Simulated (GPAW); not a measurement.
**Optical response of WS2 (Tungstenite)**

Aim: the dielectric function of WS2 (Tungstenite), and the optical constants that follow from it. The cell comes from an older database entry, whose edges can differ from later determinations, mostly by under a per cent.

Program: GPAW 26.7.0. Level of theory: DFT, LDA, plane-wave PAW (GPAW data sets), scalar-relativistic, RPA, optical limit. Results are calculated unless marked as measured.

The database entry behind the starting cell differs from later determinations by our own check (an axis about 1.4 % long against later determinations), so it need not match the best structure at ambient conditions.

### 1. The structure

The structure is hexagonal, space group P6_3/mmc (No. 194). The conventional cell has a = 3.180 Å, b = 3.180 Å, c = 12.500 Å, α = 90.00°, β = 90.00°, γ = 120.00°. Nearest to W lie 6 S at 2.41 Å. Nearest to S lie 3 W at 2.41 Å. Farther neighbours and most contacts between anions are not listed.

Structure file:

```cif
data_structure
_symmetry_space_group_name_H-M 'P 1'
_symmetry_Int_Tables_number 1
_cell_length_a 3.1800
_cell_length_b 3.1800
_cell_length_c 12.5000
_cell_angle_alpha 90.000
_cell_angle_beta 90.000
_cell_angle_gamma 120.000
_cell_volume 109.47
loop_
_atom_site_label
_atom_site_type_symbol
_atom_site_fract_x
_atom_site_fract_y
_atom_site_fract_z
_atom_site_occupancy
W1 W 0.66667 0.33333 0.75000 1
W2 W 0.33333 0.66667 0.25000 1
S3 S 0.66667 0.33333 0.37500 1
S4 S 0.33333 0.66667 0.87500 1
S5 S 0.66667 0.33333 0.12500 1
S6 S 0.33333 0.66667 0.62500 1
```

### 2. Bands for the response

At the fixed density, many empty bands are solved on the mesh of the response, since the spectrum sums over them.

This step: DFT, LDA, plane-wave PAW (GPAW data sets), scalar-relativistic, bands at fixed density (GPAW 26.7.0).

File nscf.py:

```python
from ase.dft.bandgap import bandgap
from gpaw import GPAW, FermiDirac

calc = GPAW('gs.gpw').fixed_density(kpts={'size': (12, 12, 3), 'gamma': True}, nbands=110, convergence={'bands': 104},
                                    occupations=FermiDirac(0.001), txt='nscf.txt')
print('gap (eV)', bandgap(calc, output=None)[0])
print('direct gap (eV)', bandgap(calc, direct=True, output=None)[0])
print('top band over the Fermi level (eV)', min(calc.get_eigenvalues(kpt=k)[103] for k in range(len(calc.get_ibz_k_points()))) - calc.get_fermi_level())
calc.write('full.gpw', mode='all')
```

Run with:

```console
> OMP_NUM_THREADS=1 python nscf.py
```

Numbers of over 12 decimals in the logs are rounded to 6 here.

Output:

```text
Diagonalizing LCAO Hamiltonian
Converting LCAO to pw mode
convergence criteria:
- Maximum integral of absolute [eigenst]ate change: 4e-08 eV^2 / valence electron
maximum number of iterations: 150

SCF iterations
|iter     |      energy | eigst |  dens |
|iter:   1||             | +3.66 |       |
|iter:   2||             | +2.51 |       |
|iter:   3||             | +1.56 |       |
|iter:   4||             | +0.65 |       |
|iter:   5||             | +0.05 |       |
|iter:   6||             | -0.43 |       |
|iter:   7||             | -0.87 |       |
|iter:   8||             | -1.24 |       |
|iter:   9||             | -1.62 |       |
|iter:  10||             | -2.00 |       |
|iter:  11||             | -2.41 |       |
|iter:  12||             | -2.85 |       |
|iter:  13||             | -3.28 |       |
|iter:  14||             | -3.72 |       |
|iter:  15||             | -4.14 |       |
|iter:  16||             | -4.56 |       |
|iter:  17||             | -4.95 |       |
|iter:  18||             | -5.32 |       |
|iter:  19||             | -5.67 |       |
|iter:  20||             | -5.99 |       |
|iter:  21||             | -6.27 |       |
|iter:  22||             | -6.52 |       |
|iter:  23||             | -6.77 |       |
|iter:  24||             | -7.01 |       |
|iter:  25||             | -7.23 |       |
|iter:  26||             | -7.48c|       |
SCF steps: 26
  __  _  _
 | _ |_)|_||  |
 |__||  | ||/\| - 26.7.0

Versions:
  Python: 3.12.14
  ASE:    3.29.0
  Numpy:  2.5.5
  Scipy:  1.18.1
  Libxc:  7.0.0

Input parameters:
  mode=PW(ecut=500.0),
  convergence={'bands': 104},
  gpts=array([18, 18, 70]),
  kpts=MonkhorstPack(size=(12, 12, 3), gamma=True),
  maxiter=150,
  nbands=110,
  occupations=Occupations(name='fermi-dirac', width=0.001, fixmagmom=False),
  parallel={},
  xc=XC(name='LDA')

--- standard output ---
gap (eV) 0.968702
direct gap (eV) 1.718061
top band over the Fermi level (eV) 35.479805
```

The job ended after 14 min (1 thread of Arm Neoverse V1, shared host; peak memory 0.47 GiB).

Numbers from this step:

```
gap on the k-mesh      : 0.9687 eV
direct gap on the mesh : 1.718 eV
```

### 3. Dielectric function, RPA

Local fields let the induced charge screen the field inside the cell, which as a rule lowers ε, most along directions where the density is uneven.

This step: DFT, LDA, plane-wave PAW (GPAW data sets), scalar-relativistic, RPA, optical limit (GPAW 26.7.0).

File df.py:

```python
from gpaw.response.df import DielectricFunction

df = DielectricFunction('full.gpw', frequencies={'type': 'nonlinear', 'domega0': 0.03, 'omega2': 8},
                        ecut=50,
                        eta=0.15,
                        nbands=104,
                        txt='df.txt')
for direction in ['x', 'z']:
    df.get_dielectric_function(xc='RPA', direction=direction, filename=f'df_{direction}.csv')
```

Run with:

```console
> OMP_NUM_THREADS=1 python df.py
```

Output:

```text
Using integrator: PointIntegrator
NonLinearFrequencyDescriptor(from 0.000 to 111.860 eV, 550 points)
Nonperiodic BCs:  [False False False]
Using integrator: PointIntegrator
NonLinearFrequencyDescriptor(from 0.000 to 111.860 eV, 550 points)
Nonperiodic BCs:  [False False False]

Calculating chi0 body with:
    Ground state adapter containing:
    Number of spins: 1
    Number of kpoints: 432
    Number of irreducible kpoints: 50
    Number of completely occupied states: 26
    Number of partially occupied states: 26

    Linear response parametrization:
    q_c: [0.0, 0.0, 0.0]
    Number of frequency points: 550
    Planewave cutoff: 50.0
    Number of bands: 104
    Number of planewaves: 81
    Broadening (eta): 0.15

Integrating chi0 body.

Symmetries of q_c:
    Direct symmetries (Uq -> q): 12
    Indirect symmetries (TUq -> q): 0
In total 12 allowed symmetries.

50 groups of equivalent kpoints. 88.425926% reduction.

Integral kind: spectral function

Calculating chi0 optical extensions with:
    Ground state adapter containing:
    Number of spins: 1
    Number of kpoints: 432
    Number of irreducible kpoints: 50
    Number of completely occupied states: 26
    Number of partially occupied states: 26

    Linear response parametrization:
    Number of frequency points: 550
    Planewave cutoff: 50.0
    Number of bands: 104
    Number of planewaves: 81
    Broadening (eta): 0.15
Integrating chi0 head and wings.

Symmetries of q_c:
    Direct symmetries (Uq -> q): 12
    Indirect symmetries (TUq -> q): 0
In total 12 allowed symmetries.

50 groups of equivalent kpoints. 88.425926% reduction.

Integral kind: spectral function wings
```

It took 1.8 min on 1 thread; peak memory 0.44 GiB.

Numbers from this step:

- electronic dielectric constant ε∞, mean over x, y and z (by symmetry where fewer were run): 10.28
- main peak of Im epsilon, first axis: 3.335 eV

Values under the direct gap are tails of Lorentzian lines. The Im ε by photon energy; read off at these points:

```csv
photon energy (eV),E ∥ x,E ∥ z
0.00,0,0
0.50,0.151,0.0269
1.00,0.390,0.0624
1.50,1.23,0.126
2.00,3.23,0.313
2.50,12.0,1.95
3.00,15.5,3.56
3.34,16.1,2.93
3.50,15.6,2.76
4.00,12.6,2.40
4.50,13.2,2.29
4.61,13.7,2.16
5.00,11.5,2.31
5.50,8.68,2.18
6.00,9.22,2.45
6.50,7.30,2.66
7.00,6.40,2.91
7.50,5.34,3.32
8.00,4.12,3.66
8.50,4.25,4.35
9.00,3.58,5.27
9.50,3.87,6.07
10.00,3.44,5.77
10.50,3.18,5.19
11.00,3.58,5.82
11.50,3.09,7.65
12.00,2.64,5.34
12.50,2.25,3.49
13.00,2.10,2.64
13.50,1.86,2.03
```

Re ε against photon energy:

```csv
photon energy (eV),E ∥ x,E ∥ z
0.0,12.7,5.46
0.5,12.9,5.50
1.0,13.8,5.65
1.5,15.8,5.94
2.0,16.9,6.57
2.5,18.1,7.96
3.0,12.6,5.65
3.5,6.78,4.50
4.0,4.70,4.38
4.5,4.00,4.34
5.0,0.138,4.42
5.5,0.168,4.49
6.0,-0.675,4.57
6.5,-1.65,4.67
7.0,-1.61,4.59
7.5,-2.11,4.62
8.0,-1.29,4.83
8.5,-0.764,4.73
9.0,-0.359,4.34
9.5,-0.833,3.33
10.0,-0.814,1.92
10.5,-0.444,2.18
11.0,-0.578,1.97
11.5,-1.08,-0.179
12.0,-1.37,-2.18
12.5,-1.12,-1.93
13.0,-0.967,-1.41
13.5,-1.19,-1.02
```

Values under the direct gap are tails of Lorentzian lines. The loss function −Im 1/ε at q → 0 by energy loss; read off at these points:

```csv
energy loss (eV),E ∥ x,E ∥ z
0.00,0,0
0.50,9.0e-4,8.9e-4
1.00,0.00205,0.00196
1.50,0.00489,0.00357
2.00,0.0109,0.00722
2.50,0.0255,0.0290
3.00,0.0388,0.0799
3.50,0.0539,0.0990
4.00,0.0696,0.0961
4.50,0.0692,0.0953
5.00,0.0867,0.0927
5.50,0.115,0.0874
6.00,0.108,0.0909
6.50,0.130,0.0920
7.00,0.147,0.0984
7.50,0.162,0.102
8.00,0.221,0.0997
8.50,0.228,0.105
9.00,0.276,0.113
9.50,0.247,0.127
10.00,0.275,0.156
10.50,0.308,0.164
11.00,0.272,0.154
11.50,0.289,0.130
12.00,0.299,0.160
12.50,0.357,0.219
13.00,0.392,0.294
13.50,0.382,0.394
13.86,0.508,0.537
```

The refractive index n and extinction k by photon energy:

```csv
photon energy (eV),"n, E ∥ x","k, E ∥ x","n, E ∥ z","k, E ∥ z"
0.0,3.56,0,2.34,0
0.5,3.60,0.0211,2.35,0.00574
1.0,3.71,0.0525,2.38,0.0131
1.5,3.98,0.155,2.44,0.0259
2.0,4.13,0.392,2.56,0.0610
2.5,4.46,1.35,2.84,0.343
3.0,4.04,1.92,2.48,0.717
3.5,3.45,2.26,2.21,0.625
4.0,3.01,2.09,2.17,0.554
4.5,2.99,2.22,2.15,0.533
5.0,2.42,2.39,2.17,0.532
5.5,2.10,2.06,2.18,0.500
6.0,2.07,2.23,2.21,0.554
6.5,1.71,2.14,2.24,0.593
7.0,1.58,2.03,2.24,0.650
7.5,1.35,1.98,2.27,0.730
8.0,1.23,1.67,2.33,0.785
8.5,1.33,1.59,2.36,0.920
9.0,1.27,1.41,2.36,1.11
9.5,1.25,1.55,2.26,1.34
10.0,1.17,1.47,2.00,1.44
10.5,1.18,1.35,1.98,1.31
11.0,1.23,1.45,2.01,1.44
11.5,1.05,1.47,1.93,1.98
12.0,0.895,1.47,1.34,1.99
12.5,0.836,1.35,1.01,1.72
13.0,0.821,1.28,0.890,1.49
13.5,0.714,1.30,0.792,1.28
```

The Im ε, E ∥ x has structure finer than the step of the table below, so its rows give means over 0.5 eV, whole bins alone (the curve runs from 0 to 14.0 eV). Peaks (eV: height): without local fields 2.94: 16.6, 4.61: 14.4; with local fields 3.34: 16.1.

Values under the direct gap are tails of Lorentzian lines. Table of Im ε, E ∥ x by photon energy; means over each step:

```csv
photon energy (eV),without local fields,with local fields
0.5,0.171,0.155
1.0,0.453,0.406
1.5,1.72,1.50
2.0,4.47,3.78
2.5,13.2,11.0
3.0,15.8,15.0
3.5,14.3,15.4
4.0,12.2,12.9
4.5,13.3,12.8
5.0,12.1,11.5
5.5,9.78,9.02
6.0,9.88,9.01
6.5,8.14,7.44
7.0,6.64,6.35
7.5,5.38,5.23
8.0,4.38,4.14
8.5,4.30,4.07
9.0,4.00,3.74
9.5,4.25,3.82
10.0,4.03,3.38
10.5,3.98,3.23
11.0,4.23,3.51
11.5,3.76,3.17
12.0,3.11,2.69
12.5,2.68,2.25
13.0,2.52,2.13
13.5,2.23,1.87
```

From ε follow the optical constants at some laser and lamp lines:

```csv
wavelength (nm),n x,k x,R (%) x,1/α x,n z,k z,R (%) z,1/α z
1550,3.65,0.037,32.5,3.3 µm,2.36,0.010,16.4,13 µm
800,4.02,0.185,36.3,345 nm,2.45,0.028,17.6,2.3 µm
532,4.64,0.909,43.1,47 nm,2.74,0.166,21.8,255 nm
405,3.94,1.947,44.1,17 nm,2.44,0.736,21.1,44 nm
308,3.02,2.096,41.2,12 nm,2.17,0.551,16.1,45 nm
248,2.42,2.388,44.4,8.3 nm,2.17,0.532,16.0,37 nm
193,1.76,2.178,43.1,7.1 nm,2.24,0.590,17.4,26 nm
```

Below the direct gap, k and the depth come from the tails of the Lorentzian lines, not from transitions.

Rows near the edge hang on the gap, which this functional as a rule makes too small, and phonon-assisted absorption is left out.

### 4. Summary of results

```yaml
electronic_dielectric_constant_eps_infinity_mean_over_x_y_and_z_by_symmetry_where_fewer_were_run_rpa: 10.3
main_peak_of_im_epsilon_first_axis: 3.34 eV
```

**Reading.** At this level (LDA, RPA) WS2 has a mean ε∞ = 10.3 and n = 3.65 at 1550 nm (E ∥ x), and Im ε peaks at 3.3 eV (E ∥ x). On the mesh the gap is 0.97 eV and the least direct gap 1.72 eV, so on this mesh the band edges lie at different points. Local fields change the static value along x from 13.44 to 12.70 (-6 %). Distinct maxima of Im ε, read by a parabola through the highest points, lie at 3.34 eV (16), 4.59 eV (14) and 5.90 eV (9.4) for E ∥ x. The static values by axis are 12.70 (x), 5.46 (z). Excitons and phonon-assisted transitions are missing; LDA gaps are as a rule too small, which pulls the onset down and ε∞ up. Spin-orbit coupling is left out although heavy atoms are present. The sum runs over mesh points, so small or evenly spaced maxima can still be ripples of the mesh. In this version of GPAW the matrix elements of the optical limit are incomplete, which can lower ε − 1 by up to a tenth where first-row anions or d states rule, and shift it by more in d metals.

[Machine, clock and banner lines and Python warnings are left out of the logs.]

[Logs are printed without paths, hosts, clocks, repeated set-up lines and the standing remarks that a program may print on its own settings, such as how far it seeks lower states.]

[Hosts, paths, dates, database ids (printed as entryN), source tags and the programs' standing remarks are cut or masked in the printed files.]
